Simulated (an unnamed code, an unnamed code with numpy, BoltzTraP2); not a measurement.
# HfO2: band edges, effective masses and transport

How do electrons and holes move in HfO2? Find the band edges, their curvature and the transport coefficients against doping.

Program: the unnamed code. Level of theory: DFT PBEsol, scalar-relativistic, plane waves, PAW. Results are calculated unless marked as measured.

This is a report of a sequence of runs, with most program output left out.

**1. The starting structure**

Symmetry: P2_1/c, No. 14, monoclinic system. The conventional cell has a = 5.118 Å, b = 5.186 Å, c = 5.284 Å, α = 90.00°, β = 99.35°, γ = 90.00°. Nearest to Hf lie 7 O at 2.03 to 2.25 Å. Nearest to O lie 4 Hf at 2.14 to 2.25 Å. Nearest to O lie 3 Hf at 2.03 to 2.12 Å. Farther neighbours and most contacts between anions are not listed.

Structure file:

```cif
data_structure
_symmetry_space_group_name_H-M 'P2_1/c'
_symmetry_Int_Tables_number 14
_cell_length_a 5.1180
_cell_length_b 5.1857
_cell_length_c 5.2841
_cell_angle_alpha 90.000
_cell_angle_beta 99.352
_cell_angle_gamma 90.000
_cell_volume 138.38
loop_
_atom_site_label
_atom_site_type_symbol
_atom_site_symmetry_multiplicity
_atom_site_Wyckoff_symbol
_atom_site_fract_x
_atom_site_fract_y
_atom_site_fract_z
_atom_site_occupancy
Hf1 Hf 4 e 0.27550 0.03970 0.20800 1
O1 O 4 e 0.44870 0.75810 0.48010 1
O2 O 4 e 0.07420 0.33160 0.34670 1
```

**2. A first look on a coarse mesh**

A cheap first run: it tells metal from semiconductor and sets the mesh and the occupations of what follows.

Contents of input.yaml:

```yaml
crystal:
  lattice:
    - [5.118, 0.0, 0.0]
    - [0.0, 5.1857, 0.0]
    - [-0.858663, 0.0, 5.213867]
  atoms:
    - { symbol: Hf, position: [0.2755, 0.0397, 0.208] }
    - { symbol: Hf, position: [0.7245, 0.5397, 0.292] }
    - { symbol: Hf, position: [0.7245, 0.9603, 0.792] }
    - { symbol: Hf, position: [0.2755, 0.4603, 0.708] }
    - { symbol: O, position: [0.4487, 0.7581, 0.4801] }
    - { symbol: O, position: [0.5513, 0.2581, 0.0199] }
    - { symbol: O, position: [0.5513, 0.2419, 0.5199] }
    - { symbol: O, position: [0.4487, 0.7419, 0.9801] }
    - { symbol: O, position: [0.0742, 0.3316, 0.3467] }
    - { symbol: O, position: [0.9258, 0.8316, 0.1533] }
    - { symbol: O, position: [0.9258, 0.6684, 0.6533] }
    - { symbol: O, position: [0.0742, 0.1684, 0.8467] }
kpoints:
  mp_grid: { grid: [4, 4, 4] }
hamiltonian:
  xc: pbesol
scf:
  occupations: { method: gaussian, width: 0.05 }
output:
  forces: true
  stress: true
  eigenvalues: true
```

Command:

```bash
$ dft run input.yaml --threads 4 --pin off --max-ram 16384MiB --backend cpu --events-out ev --progress --plain --runs-dir out
```

The job ended after 7 s (4 threads of Arm Neoverse V2, shared host; peak memory 0.72 GiB).

A gap read on the k-mesh alone can miss the band edges.

This step gave:

```
free energy                         : -66901.1144 eV
pressure                            : -1.616 GPa
energy per atom                     : -5575.0929 eV
volume per atom                     : 11.53 Å³/atom
VBM k                               : 0, 0, 0
CBM k                               : -0.5, 0, 0
gap on the ground-state mesh        : 4.045 eV
direct gap on the ground-state mesh : 4.141 eV
```

Force by atom:

```
atom  x (eV/Å)  y (eV/Å)  z (eV/Å)   size
 Hf1     0.197     0.053     0.051  0.210
 Hf2    -0.197     0.053    -0.051  0.210
 Hf3    -0.197    -0.053    -0.051  0.210
 Hf4     0.197    -0.053     0.051  0.210
  O5    -0.074    -0.034    -0.076  0.111
  O6     0.074    -0.034     0.076  0.111
  O7     0.074     0.034     0.076  0.111
  O8    -0.074     0.034    -0.076  0.111
  O9    -0.392     0.193    -0.096  0.447
 O10     0.392     0.193     0.096  0.447
 O11     0.392    -0.193     0.096  0.447
 O12    -0.392    -0.193    -0.096  0.447
```

The cell starts stretched (-1.6 GPa), and the mesh shows a gap of 4.05 eV.

**3. Run at the given cell**

The cell keeps its given size, so that the results do not carry the functional's error in volume. The ions relax in it.

input.yaml: that of step 2 with these lines changed.

```diff
@@ -19,3 +19,3 @@
 kpoints:
-  mp_grid: { grid: [4, 4, 4] }
+  mp_grid: { grid: [6, 6, 6] }
 hamiltonian:
@@ -23,3 +23,3 @@
 scf:
-  occupations: { method: gaussian, width: 0.05 }
+  occupations: { method: gaussian, width: 0.02 }
 output:
@@ -28 +28,10 @@
   eigenvalues: true
+  populations: true
+  write_density: true
+  write_potential: true
+  elf: true
+  volumetric_format: npy
+relax:
+  adjacent_minimum: "off"
+  f_tol: 0.001
+  max_steps: 60
```

Run time: 2.1 min. Hardware: 4 threads; peak memory 1.1 GiB; 8.1 min of CPU time.

Relaxation path:

```
step  energy less that of the first step (eV)  largest force component (eV/Å)
   1                                   0.0000                          0.3921
   2                                  -0.0123                          0.2249
   3                                  -0.0267                          0.0625
   4                                  -0.0279                          0.0293
   5                                  -0.0285                          0.0022
   6                                  -0.0285                          0.0003
```

The run keeps the 4 symmetry operations that it works with, so distortions that break them were not tested.

The atoms that moved most (Å):

```
atom      dx      dy      dz  length
 O12  -0.019  -0.015  -0.015   0.029
 O11   0.019  -0.015   0.015   0.029
  O9  -0.019   0.015  -0.015   0.029
 O10   0.019   0.015   0.015   0.029
 Hf4   0.005  -0.016   0.002   0.017
 Hf2  -0.005   0.016  -0.002   0.017
 Hf3  -0.005  -0.016  -0.002   0.017
 Hf1   0.005   0.016   0.002   0.017
```

Numbers from this step:

| Item | Value |
| --- | --- |
| free energy | -66901.1426 eV |
| pressure | -1.927 GPa |
| energy per atom | -5575.0952 eV |
| gap on the ground-state mesh | 3.976 eV |
| direct gap on the ground-state mesh | 4.071 eV |

Electrostatic potential energy in the ac plane at fractional y = 0.242, with atoms of O within 0.2 Å of it. With pseudopotentials it is smooth inside the atoms' cores, unlike the true potential.

Ten even steps from '0' (-26 eV) to '9' (20 eV), each cell a mean:
```
76799951279999
21488887899998
21587889999998
77777789999999
99877887689999
99888861049999
99999830039999
87899851279999
42588887899999
43677789999998
87766789999999
98766787789999
99877861059999
99988830039999
```
Columns run along a (5.1 Å; values clipped at the 3rd and 97th percentile), rows up along c (5.3 Å). Atoms in or near the plane, at fractional coordinates: O at (0.55, 0.02), O at (0.55, 0.52).

ELF in the ac plane at fractional y = 0.242, with atoms of O within 0.2 Å of it. It is the smooth field of the valence electrons, not physical close to the nuclei.

Ten even steps from '_' (0.03) to '@' (0.81), each cell a mean:
```
@@@@@@==..++@@@@@@@@++__..##
@@@@@@++..::##@@%%==..__==@@
@@@@@@==____..::..______++@@
@@@@++::____..::--::____--%%
==--..____..++%%@@%%==____--
__________==@@%%%%@@##..____
==++==....**@@++**@@##..__..
@@@@%%==..++@@%%@@@@++__..**
@@@@@@==__::##%%%%++..__==@@
@@@@%%--____..::::______==@@
@@%%==....____::--::..__::##
==--........==%%@@%%==____::
__________--@@@@%%@@##..____
==++==....**@@++**@@##..__..
```
Columns run along a (5.1 Å), rows up along c (5.3 Å). Atoms in or near the plane, at fractional coordinates: O at (0.55, 0.02), O at (0.55, 0.52).

Valence density in the ac plane at fractional y = 0.242, with atoms of O within 0.2 Å of it. It is the smooth field of the valence electrons, not physical close to the nuclei.

Ten even steps from '_' (0.1 e/Å³) to '@' (6.3 e/Å³), each cell a mean:
```
..::..______::**==..________
==++--________....________..
==++::____________________..
......______________________
______________......________
____________::****::________
____________--@@@@--________
......______::**++..________
--==::________....__________
----::____________________..
......______________________
______________....__________
____________::++**::________
____________--@@@@--________
```
Columns run along a (5.1 Å), rows up along c (5.3 Å). Atoms in or near the plane, at fractional coordinates: O at (0.55, 0.02), O at (0.55, 0.52).

**4. Band mesh and path**

Transport needs the bands over the whole zone. They are solved at fixed density on 10×8×8 points, with empty bands.

Contents of input.yaml:

```yaml
crystal:
  lattice:
    - [5.118, 0.0, 0.0]
    - [0.0, 5.1857, 0.0]
    - [-0.858663, 0.0, 5.213867]
  atoms:
    - { symbol: Hf, position: [0.2765306997, 0.0427986098, 0.2083128589] }
    - { symbol: Hf, position: [0.7234693003, 0.5427986098, 0.2916871411] }
    - { symbol: Hf, position: [0.7234693003, 0.9572013902, 0.7916871411] }
    - { symbol: Hf, position: [0.2765306997, 0.4572013902, 0.7083128589] }
    - { symbol: O, position: [0.4484881682, 0.7579465589, 0.4789457083] }
    - { symbol: O, position: [0.5515118318, 0.2579465589, 0.0210542917] }
    - { symbol: O, position: [0.5515118318, 0.2420534411, 0.5210542917] }
    - { symbol: O, position: [0.4484881682, 0.7420534411, 0.9789457083] }
    - { symbol: O, position: [0.0700213177, 0.3345281569, 0.3437405254] }
    - { symbol: O, position: [0.9299786823, 0.8345281569, 0.1562594746] }
    - { symbol: O, position: [0.9299786823, 0.6654718431, 0.6562594746] }
    - { symbol: O, position: [0.0700213177, 0.1654718431, 0.8437405254] }
kpoints:
  mp_grid: { grid: [6, 6, 6] }
  band_path:
    path:
      - [0.0, 0.0, 0.0]
      - [0.0, 0.5, 0.0]
      - [0.0, 0.5, 0.5]
      - [0.0, 0.0, 0.5]
      - [0.0, 0.0, 0.0]
      - [-0.5, 0.0, 0.5]
      - [-0.5, 0.5, 0.5]
      - [0.0, 0.5, 0.0]
      - [-0.5, 0.5, 0.0]
      - [-0.5, 0.0, 0.0]
      - [0.0, 0.0, 0.0]
    npoints: 8
hamiltonian:
  xc: pbesol
scf:
  occupations: { method: gaussian, width: 0.01 }
  n_extra_bands: 18
output:
  eigenvalues: true
  boltztrap: { nscf_kmesh: [10, 8, 8] }
checkpoint:
  read: start.run
  write: ck
  compress: false
  write_wavefunctions: false
  write_every: 100000
```

The job ended after 57 s (4 threads; peak memory 1.4 GiB).

The electronic bands at the labelled points (eV, zero at the Fermi level of the run; v1 is the highest filled band, c1 the lowest empty one):

```
  point     v4     v3     v2     v1    c1    c2    c3    c4
      Γ  -2.53  -2.51  -2.19  -1.99  2.44  3.03  3.15  3.48
halfway  -2.86  -2.80  -2.27  -2.21  2.92  3.02  3.12  3.33
      Z  -2.83  -2.83  -2.45  -2.45  2.94  2.94  3.53  3.53
halfway  -2.79  -2.79  -2.54  -2.54  2.94  2.94  3.25  3.25
      D  -2.90  -2.90  -2.64  -2.64  2.90  2.90  3.07  3.07
halfway  -2.80  -2.80  -2.61  -2.61  2.77  2.77  3.25  3.25
      B  -2.85  -2.85  -2.49  -2.49  2.70  2.70  3.17  3.17
halfway  -2.82  -2.58  -2.38  -2.20  2.54  2.88  3.04  3.49
      Γ  -2.53  -2.51  -2.19  -1.99  2.44  3.03  3.15  3.48
halfway  -2.87  -2.65  -2.54  -2.15  2.61  2.69  3.09  3.31
      A  -2.99  -2.99  -2.49  -2.49  2.32  2.32  3.46  3.46
halfway  -2.86  -2.86  -2.62  -2.62  2.35  2.35  3.35  3.35
      E  -3.07  -3.07  -2.73  -2.73  2.50  2.50  3.21  3.21
halfway  -3.02  -3.02  -2.63  -2.63  2.70  2.70  3.41  3.41
      Z  -2.83  -2.83  -2.45  -2.45  2.94  2.94  3.53  3.53
halfway  -2.85  -2.85  -2.65  -2.65  2.76  2.76  3.35  3.35
     C2  -2.92  -2.92  -2.61  -2.61  2.69  2.69  3.20  3.20
halfway  -2.87  -2.66  -2.64  -2.35  2.30  2.68  3.20  3.38
     Y2  -2.71  -2.58  -2.43  -2.08  1.99  3.04  3.16  3.21
halfway  -2.69  -2.54  -2.51  -2.03  2.35  2.76  3.11  3.29
      Γ  -2.53  -2.51  -2.19  -1.99  2.44  3.03  3.15  3.48
```

On this path the gap is indirect, 3.98 eV, with the valence top at Γ and the conduction bottom at Y2. The least direct gap is 4.07 eV.

**5. Effective masses**

Central differences along 13 directions give the curvature at each extremum. Two step lengths are used, which the caption names.

input.yaml, the sections that differ from step 4:

```yaml
kpoints:
  mp_grid: { grid: [6, 6, 6] }
output:
  eigenvalues: true
  eigenstates:
    kpoints:
      - [-0.5, 0.0, 0.0]
      - [-0.49348356, 0.0, -0.001093284]
      - [-0.5, 0.006602638, 0.0]
      - [-0.5, 0.0, 0.006638502]
      - [-0.495392181, 0.00466877, -0.000773068]
      - [-0.495392181, -0.00466877, -0.000773068]
      - [-0.495392181, 0.0, 0.003921061]
      - [-0.495392181, 0.0, -0.005467198]
      [... 151 more points cut here ...]
# crystal, hamiltonian, scf, checkpoint: as in step 4
```

Wall time 41 s (4 threads); peak memory 1.2 GiB; 2.7 min of CPU time.

Numbers from this step:

```
gap                             : 3.976 eV
least direct gap at the extrema : 4.071 eV
```

Principal masses from central differences at 0.008 and 0.03 1/Å; none where several bands meet, where no mass tensor could be fitted or where the gap at the point is too small for a parabola. Band extrema:

```
      band  point    k1  k2  k3  valleys in the zone  degeneracy  E - E_VBM (eV)  direct gap there (eV)  m1 (m_e)  m2 (m_e)  m3 (m_e)  DOS mass of one valley (m_e)  conductivity mass (m_e)  non-parabolicity (1/eV)
conduction      Y  -0.5   0   0                    1           1           3.976                  4.071     0.974      1.02      3.75                          1.55                     1.32                        -
conduction      Γ     0   0   0                    1           1           4.428                  4.428     0.601     0.913      2.72                          1.14                    0.959                        -
   valence      Γ     0   0   0                    1           1               0                  4.428      1.87      2.07      6.93                             3                     2.58                        -
```

Cartesian directions of the cell. Directional masses, by row:

```
      band  point  branch from the edge  offset from the edge (eV)  m along 100 (m_e)  m along 010 (m_e)  m along 001 (m_e)  m along 110 (m_e)  m along 101 (m_e)  m along 011 (m_e)  m along 111 (m_e)
conduction      Y                     1                          0               1.17              0.973               2.55               1.06               1.11               1.41               1.06
conduction      Γ                     1                          0              0.921                0.6               2.65              0.727               1.22              0.981              0.911
   valence      Γ                     1                          0               6.83               1.84               2.03               2.94               3.06                  2               2.52
```

Band alignment, in eV, zero at the valence-band maximum:

```
              energy (eV)
conduction Y         3.98
conduction Γ         4.43
   valence Γ         0.00
```

The refined gap is 3.976 eV, within a few meV of the value on the ground-state mesh. Spin–orbit coupling is left out, and with these heavy atoms it can move the edges and change the masses.

**6. Boltzmann transport at constant relaxation time**

The bands are interpolated by star functions and summed on a fine mesh. With rigid bands and one relaxation time τ, the Seebeck coefficient is free of τ and the conductivities scale with it.

This step: DFT PBEsol, scalar-relativistic, plane waves, PAW (unnamed code with numpy post-processing).

Numbers from this step:

| Quantity | Value |
| --- | --- |
| hole density-of-states mass at 300 K | 3.71 m_e, all valleys |
| electron density-of-states mass at 300 K | 1.68 m_e, all valleys; rough where light |
| gap used | 3.976 eV |

[end of part 1 of 3]

[Launcher and loader lines and one remark on files are left out of these logs.]

[Logs are printed without paths, hosts, clocks, repeated set-up lines and the standing remarks that a program may print on its own settings, such as how far it seeks lower states.]

[Hosts, paths, dates, database ids (printed as entryN), source tags and the programs' standing remarks are cut or masked in the printed files.]
